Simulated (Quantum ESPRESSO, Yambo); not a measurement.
# Excitons of TlBr (Pm-3m): kernels and approximations, part 3 of 3

Wanted: excitons and ε₂ of TlBr (Pm-3m), with cost.

Quantum ESPRESSO 7.5 and Yambo 5.3.0; PBE and many-body steps on it, plane waves. Known limits of the many-body steps: not at the basis limit; no spin-orbit coupling; coarse k mesh; bindings not settled in the k mesh.

So far. Step 10 (Finite momentum (q 3)): The lowest state lies at 3.826 eV.

## 11. RPA with local fields (no direct term)

Level of this step: Bethe-Salpeter equation on PBE with a scissors shift, plane waves, norm-conserving pseudopotentials (Yambo).

File bse9.in:

```
optics
bss
bse
em1s
dipoles
rim_cut
RandQpts= 1000000
RandGvec= 1 RL
Chimod= "HARTREE"
BSKmod= "HARTREE"
BSEmod= "resonant"
BSSmod= "h"
BSENGexx= 30 Ry
BSENGBlk= 6 Ry
% BSEQptR
 1 | 1 |
%
% BSEBands
 16 | 25 |
%
% BEnRange
 0 | 8 | eV
%
% BDmRange
 0.1 | 0.1 | eV
%
BEnSteps= 161
% BLongDir
 1 | 0 | 0 |
%
% BndsRnXs
 1 | 85 |
%
NGsBlkXs= 6 Ry
% LongDrXs
 1 | 1 | 1 |
%
% KfnQP_E
 1.59 | 1.0 | 1.0 |
%
BSHayTrs= -0.02
```

Run with:

```bash
> OMP_NUM_THREADS=1 mpirun -n 8 yambo -F bse9.in -J bse9,bse3_W -C bse9 > bse9.log
```

What it wrote:

```text
 Yambo, version 5.3.0

 [02] CORE Variables Setup
 =========================

  [... cell, symmetries and grids as in the set-up ...]

  [02.05] Energies & Occupations
  ==============================

  [X] === General ===
  [X] Electronic Temperature                        :  0.000000  0.000000 [eV K]
  [X] Bosonic    Temperature                        :  0.000000  0.000000 [eV K]
  [X] Finite Temperature mode                       : no
  [X] El. density                                   :  0.60275E+24 [cm-3]
[...]
=========================

  [08.03] Haydock Solver in the optics basis @q1 using the hermitian scheme
  =========================================================================

  Accuracy (requested)      : -0.020000 [o/o]

  [WARNING] [EPS_extend] Possible inaccuracy in the EPS prolungation

  [WARNING] [EPS_extend] Possible inaccuracy in the EPS prolungation

  [WARNING] [EPS_extend] Possible inaccuracy in the EPS prolungation

  [WARNING] [EPS_extend] Possible inaccuracy in the EPS prolungation

  [WARNING] [EPS_extend] Possible inaccuracy in the EPS prolungation

  [WARNING] [EPS_extend] Possible inaccuracy in the EPS prolungation
  Iterations                :   62

 [11] Game Over & Game summary
```

This step gave:

```yaml
transitions_in_the_window: 1536
direct_gap_of_the_transition_levels: 3.454 eV
```

The program warns that the window of bands cuts a degenerate level, which breaks the symmetry of states and spectrum.

## 12. Window without empty bands

File bse10.in:

```
optics
bss
bse
em1s
dipoles
rim_cut
RandQpts= 1000000
RandGvec= 1 RL
Chimod= "HARTREE"
BSKmod= "SEX"
BSEmod= "resonant"
BSSmod= "d"
BSENGexx= 30 Ry
BSENGBlk= 6 Ry
% BSEQptR
 1 | 1 |
%
% BSEBands
 18 | 19 |
%
% BEnRange
 0 | 6 | eV
%
% BDmRange
 0.1 | 0.1 | eV
%
BEnSteps= 121
% BLongDir
 1 | 0 | 0 |
%
% BndsRnXs
 1 | 85 |
%
NGsBlkXs= 6 Ry
% LongDrXs
 1 | 1 | 1 |
%
% KfnQP_E
 1.59 | 1.0 | 1.0 |
%
WRbsWF
```

Run with:

```bash
> OMP_NUM_THREADS=1 mpirun -n 8 yambo -F bse10.in -J bse10,bse3_W -C bse10 > bse10.log
```

What it wrote:

```text
 Yambo, version 5.3.0

 [02] CORE Variables Setup
 =========================

  [... cell, symmetries and grids as in the set-up ...]

  [02.05] Energies & Occupations
  ==============================

  [X] === General ===
  [X] Electronic Temperature                        :  0.000000  0.000000 [eV K]
  [X] Bosonic    Temperature                        :  0.000000  0.000000 [eV K]
  [X] Finite Temperature mode                       : no
  [X] El. density                                   :  0.60275E+24 [cm-3]
  [X] Fermi Level                                   :  7.529347 [eV]

  [X] === Gaps and Widths ===
  [X] Conduction Band Min                           :  1.864470 [eV]
  [X] Valence Band Max                              :  0.000000 [eV]
  [X] Filled Bands                                  :  19
  [X] Empty Bands                                   :   20  162
  [X] Direct Gap                                    :  1.864470 [eV]
  [X] Direct Gap localized at k                     :  3
  [X] Indirect Gap                                  :  1.864470 [eV]
  [X] Indirect Gap between kpts                     :  3  3
  [X] Last valence band width                       :  1.916832 [eV]
  [X] 1st conduction band width                     :  5.155642 [eV]

 [03] Transferred momenta grid and indexing
 ==========================================

 IBZ Q-points                                      :  10
 BZ  Q-points                                      :   64

 K/Q-points units:
 rlu = crystal or reduced units; cc = cartesian coordinates; iku = interal k-units

 Q [ 1]         [rlu]:  0.000000  0.000000  0.000000
 Q [ 2]         [rlu]:  0.000000  0.000000  0.250000
 Q [ 3]         [rlu]:  0.000000  0.000000 -0.500000
[...]
[K+QP] Empty Bands                                :   20  162
  [K+QP] Direct Gap                                 :  1.864470 [eV]
  [K+QP] Direct Gap localized at k                  :  3
  [K+QP] Indirect Gap                               :  1.864470 [eV]
  [K+QP] Indirect Gap between kpts                  :  3  3
  [K+QP] Last valence band width                    :  1.916832 [eV]
  [K+QP] 1st conduction band width                  :  5.155642 [eV]

  [coarse-grid] Minimum Bare Gap        [ev]:  1.864470
  [coarse-grid] Minimum Gap Correction  [ev]:  0.000000

  Eqp @ K [ 1]
  -125.4588  -70.5642  -70.5642  -70.5642  -59.4697  -59.4697  -59.4697  -59.4694
  -59.46942 -13.73551 -10.10680 -10.10680  -9.93090  -9.93090  -9.93090  -4.64828
  -1.299693 -1.299693 -1.299693  7.020112  7.020112  7.230828  7.230828  7.230828
[...]
Eqp @ K [ 2]
[...]
Eqp @ K [ 3]
[...]
Eqp @ K [ 8]
[...]
Eqp @ K [ 9]
[...]
12.81216  16.24402  16.85227  16.85227  17.30397  17.30397  17.30397  20.21304
   20.21304  20.21304  21.57453  21.57453  21.57453  22.65200  22.65200  22.65200

 [06] Dipoles
 ============

  [06.01] Setup: observables and procedures
  =========================================

  [RD./bse3_W//ndb.dipoles]-------------------------------------------------------
   Brillouin Zone Q/K grids (IBZ/BZ)                :   10   64   10   64
   RL vectors                                       :   6031 [WF]
   Electronic Temperature                           :  0.000000 [K]
   Bosonic    Temperature                           :  0.000000 [K]
   DIP band range                                   :    1   85
   DIP band range limits                            :  19  20
   DIP e/h energy range                             : -1.000000 -1.000000 [eV]
   RL vectors in the sum                            :   6031
   [r,Vnl] included                                 : yes
   Bands ordered                                    : yes

[ERROR] STOP signal received while in[08.01.01] Transition pre-analysis @q1
[ERROR] The whole BSE has zero dimension !
```

The run stopped with an error.

The program's words: [ERROR] STOP signal received while in[08.01.01] Transition pre-analysis @q1 [ERROR] The whole BSE has zero dimension !

The fault put into this input: window without empty bands.

## 13. Empty states on the mesh, 6×6×6 mesh, 55 bands

This step: Quantum ESPRESSO 7.5; DFT, PBE, plane waves, norm-conserving pseudopotentials.

File pw.in:

```
&control
  calculation = 'nscf'
  prefix = 'x'
  outdir = 'o'
  pseudo_dir = 'pseudo'
/
&system
  ibrav = 0
  nat = 2
  ntyp = 2
  ecutwfc = 76.0
  nbnd = 55
  force_symmorphic = .true.
/
&electrons
  conv_thr = 1e-9
  electron_maxstep = 80
  diago_full_acc = .true.
  diago_thr_init = 5e-6
/
ATOMIC_SPECIES
  Tl 204.38 Tl.upf
  Br 79.904 Br.upf
CELL_PARAMETERS angstrom
  3.9800000000 0.0000000000 0.0000000000
  0.0000000000 3.9800000000 0.0000000000
  0.0000000000 0.0000000000 3.9800000000
ATOMIC_POSITIONS crystal
  Tl 0.0000000000 0.0000000000 0.0000000000
  Br 0.5000000000 0.5000000000 0.5000000000
K_POINTS automatic
  6 6 6 0 0 0
```

Run with:

```bash
> OMP_NUM_THREADS=1 mpirun -n 8 pw.x -nk 4 -in pw.in > pw.out
```

What it wrote:

```text
[banner, memory and clock lines left out]
Program PWSCF v.7.5 starts

     Atomic positions and unit cell read from directory:
     o/x.save/

     Message from routine setup:
     using ibrav=0 with symmetry is DISCOURAGED, use correct ibrav instead

     bravais-lattice index     =            0
     lattice parameter (alat)  =       7.5211  a.u.
     unit-cell volume          =     425.4473 (a.u.)^3
     number of atoms/cell      =            2
     number of atomic types    =            2
     number of electrons       =        38.00
[...]
k = 0.0000 0.0000 0.1667 (  4773 PWs)   bands (ev):

[...]
40.9846  40.9846  41.2714  41.2912  44.0461  44.4999  44.4999

          k = 0.0000 0.0000 0.3333 (  4769 PWs)   bands (ev):

[...]
26.8775  27.3733  27.4250  27.4250  28.4333  29.2975  34.0938  34.0938
    34.6503  34.8398  35.9019  35.9019  36.0578  39.1325  39.1704  39.1704
    40.0167  40.8843  40.8843  41.4530  42.8021  44.4242  44.4242

          k = 0.0000 0.0000-0.5000 (  4748 PWs)   bands (ev):

     [... further k-points ...]

     highest occupied, lowest unoccupied level (ev):     7.5293    9.3938

     XML data file, pseudopotentials, collected wavefunctions
```

Run time: 5.5 s. Hardware: 8 MPI ranks; peak memory 0.44 GiB.

Numbers from this step:

```yaml
gap: 1.864 eV
k_of_the_valence_top: 0, 0, -0.5
k_of_the_conduction_bottom: 0, 0, -0.5
least_direct_gap: 1.864 eV
k_points_computed: 20
lowest_point_of_the_top_converged_band_above_the_valence_top: 33.79 eV
```

On this mesh the gap is 1.864 eV.

## 14. Conversion and set-up

This step: Yambo 5.3.0; conversion and set-up on PBE, plane waves, norm-conserving pseudopotentials.

Run with:

```bash
> (cd o/x.save; p2y > p2y.log; mv SAVE ../..); yambo > setup.log
```

What it wrote:

```text
 Yambo, version 5.3.0

 [02] CORE Variables Setup
 =========================

  [02.01] Unit cells
  ==================

  Cell kind             :  CUB
  Atoms in the cell     :  Tl  Br
  number of Tl atoms    :  1
  number of Br atoms    :  1

  List of atomic masses
  Mass of Tl    :  204.3800
  Mass of Br    :  79.90400

  List of atomic coordinates    : [cc]
  Tl1       :  0.000000  0.000000  0.000000  order 1
  Br1       :  3.760555  3.760555  3.760555  order 2

  Alat factors          :  7.521110  7.521110  7.521110 [a.u.]
  Direct lattice volume :  425.4473 [a.u.]
[...]
K/Q-points units:
 rlu = crystal or reduced units; cc = cartesian coordinates; iku = interal k-units

 Q [ 1]         [rlu]:  0.000000  0.000000  0.000000
 Q [ 2]         [rlu]:  0.000000  0.000000  0.166667
 Q [ 3]         [rlu]:  0.000000  0.000000  0.333333
[...]
Q [ 8]         [rlu]:  0.000000  0.333333  0.333333
 Q [ 9]         [rlu]:  0.000000  0.333333 -0.500000
 Q [10]         [rlu]:  0.000000 -0.500000 -0.500000
     [... 8 further rows ...]
 Q [19]         [rlu]:  0.333333 -0.500000 -0.500000
 Q [20]         [rlu]: -0.500000 -0.500000 -0.500000

  [03.01] X indexes
  =================

   [03.01.01] Sigma indexes
   ========================

 [06] Game Over & Game summary
```

## 15. k mesh (6×6×6)

This step: Bethe-Salpeter equation on PBE with a scissors shift, plane waves, norm-conserving pseudopotentials.

bse12.in, as its differences from bse10.in of step 12:

```diff
@@ -13,3 +13,3 @@
 BSENGexx= 30 Ry
-BSENGBlk= 6 Ry
+BSENGBlk= 4 Ry
 % BSEQptR
@@ -18,3 +18,3 @@
 % BSEBands
- 18 | 19 |
+ 17 | 25 |
 %
@@ -31,5 +31,5 @@
 % BndsRnXs
- 1 | 85 |
+ 1 | 55 |
 %
-NGsBlkXs= 6 Ry
+NGsBlkXs= 4 Ry
 % LongDrXs
```

Run with:

```bash
> OMP_NUM_THREADS=1 mpirun -n 8 yambo -F bse12.in -J bse12 -C bse12 > bse12.log
```

What it wrote:

```text
 Yambo, version 5.3.0

 [02] CORE Variables Setup
 =========================

  [... cell, symmetries and grids as in the set-up ...]

  [02.05] Energies & Occupations
  ==============================

  [X] === General ===
  [X] Electronic Temperature                        :  0.000000  0.000000 [eV K]
  [X] Bosonic    Temperature                        :  0.000000  0.000000 [eV K]
  [X] Finite Temperature mode                       : no
  [X] El. density                                   :  0.60275E+24 [cm-3]
[...]
==========================================================

   [BSE] Exchange components :  1213
   [BSE] Correlation components :   81  301

    [08.01.05.01] Screened interaction header I/O
    =============================================

    [08.01.05.02] Main kernel loop
    ==============================

    [08.01.05.03] Wave-Function Phases
    ==================================

    [BSE] WF phases found       :  53.39120 [o/o]

   [08.01.06] BSE solver(s) @q1
   ============================

   [SLK-Digonalization]  Pools        :  2
   [SLK-Digonalization]  BLACS grid   :  2  2

   [08.01.07] Diago Solver @q1
   ===========================

 [11] Game Over & Game summary
```

This step gave:

```
transitions in the window                                      : 3888
direct gap of the transition levels                            : 3.454 eV
lowest state                                                   : 3.195 eV
first strong exciton (over a fiftieth of the strongest listed) : 3.195 eV
binding of the lowest state below the direct gap               : 0.2592 eV
Coulomb term of one mesh cell                                  : 0.2990 eV
```

The binding is 0.87 times the screened Coulomb term of one mesh cell (0.30 eV), so it is not shown settled.

The lowest state lies at 3.195 eV, 0.259 eV under the direct gap.

The window of bands is narrower than in the first exciton run, so this row is not like for like with it.

The program warns that the window of bands cuts a degenerate level, which breaks the symmetry of states and spectrum.

## 16. The runs together

```
                                   run   mesh  transitions  broadening (eV)  direct gap (eV)  lowest state (eV)  binding (eV)  mesh cell's term (eV)  tallest peak (eV)  height
                              excitons  4×4×4         1536              0.1            3.454              3.126         0.328                  0.393               5.15    37.4
                      levels from G0W0  4×4×4         1152              0.1            3.454              3.126         0.328                  0.393               5.40    34.2
            triplet (no exchange term)  4×4×4         1152              0.1            3.454              3.105         0.350                  0.393                  -       -
                   beyond Tamm-Dancoff  4×4×4         1152              0.1            3.454              3.125         0.329                  0.393               5.15    34.8
                 finite momentum (q 2)  4×4×4         1152              0.1                -              3.869             -                      -               5.70    15.9
                 finite momentum (q 3)  4×4×4         1152              0.1                -              3.826             -                      -               5.75    5.95
RPA with local fields (no direct term)  4×4×4         1536              0.1            3.454                  -             -                      -               6.65    18.5
                        k mesh (6×6×6)  6×6×6         3888              0.1            3.454              3.195         0.259                  0.299               4.80    18.8
```

## 17. What came out

* excitons: lowest state 3.126 eV (not settled in the k mesh)
* levels from G0W0: lowest state 3.126 eV (not settled in the k mesh)
* triplet (no exchange term): lowest state 3.105 eV (not settled in the k mesh)
* beyond Tamm-Dancoff: lowest state 3.125 eV (not settled in the k mesh)
* finite momentum (q 2): lowest state 3.869 eV (not settled in the k mesh)
* finite momentum (q 3): lowest state 3.826 eV (not settled in the k mesh)
* RPA with local fields (no direct term): tallest peak 6.7 eV
* k mesh (6×6×6): lowest state 3.195 eV (not settled in the k mesh)

**Reading.** On the 4×4×4 mesh the lowest exciton lies at 3.126 eV, 0.328 eV below the direct gap; one cell of the mesh carries a screened Coulomb term of 0.39 eV, so this binding is not shown settled. Levels from G0W0, against «excitons (4×4×4)»: the lowest state stays within 0.01 eV (keys changed: BSEBands, BEnSteps, BEnRange, KfnQP_E and the band window). Triplet (no exchange term), against «excitons (4×4×4)»: the lowest state moves by −0.021 eV (keys changed: BSEBands, BSENGexx, BEnSteps, BEnRange and the band window). Triplets are dark. Beyond Tamm-Dancoff, against «excitons (4×4×4)»: the lowest state stays within 0.01 eV (keys changed: BSEBands, BSEmod, BEnSteps, BEnRange and the band window). Finite momentum (q 2), against «excitons (4×4×4)»: the lowest state moves by +0.742 eV (keys changed: BSEBands, BSEQptR, BEnSteps, BEnRange and the band window). Finite momentum (q 3), against «excitons (4×4×4)»: the lowest state moves by +0.700 eV (keys changed: BSEBands, BSEQptR, BEnSteps, BEnRange and the band window). RPA with local fields (no direct term), against «excitons (4×4×4)»: the tallest peak goes from 5.15 eV to 6.65 eV (keys changed: BSKmod, BSSmod and BSHayTrs). k mesh (6×6×6), against «excitons (4×4×4)»: the lowest state moves by +0.069 eV (keys changed: BndsRnXs, NGsBlkXs, BSEBands, BSENGBlk, BEnSteps, BEnRange, the mesh and the band window). A rigid shift treats all transitions alike. In the G0W0 table the openings from the upper filled bands to the empty bands at the same k run from +1.45 to +2.53 eV (median +1.99), where the shift is +1.59 eV, so peaks stand off by such differences. Lines within a few meV of each other can be one level split by numerical noise, or distinct levels. Screening is static and electronic alone, and only transitions inside the band window count. The 4×4×4 mesh is coarse for this cell, which bears on the long-range parts of exchange and screening. Where an edge is built on 6p states of lead, bismuth or thallium, scalar-relativistic gaps usually stand too wide, by a few tenths to over one eV. The many-body steps are scalar-relativistic: spin-orbit coupling is not in them.

[Paths, hosts, dates, memory and timing lines, banners, echoed tables and standing remarks are left out of the program output.]

[Logs are printed without paths, hosts, clocks, repeated set-up lines and the standing remarks that a program may print on its own settings, such as how far it seeks lower states.]

[Runs of the session that timed out or met a known fault of the program may be left out.]

[Hosts, paths, dates, database ids (printed as entryN), source tags and the programs' standing remarks are cut or masked in the printed files.]
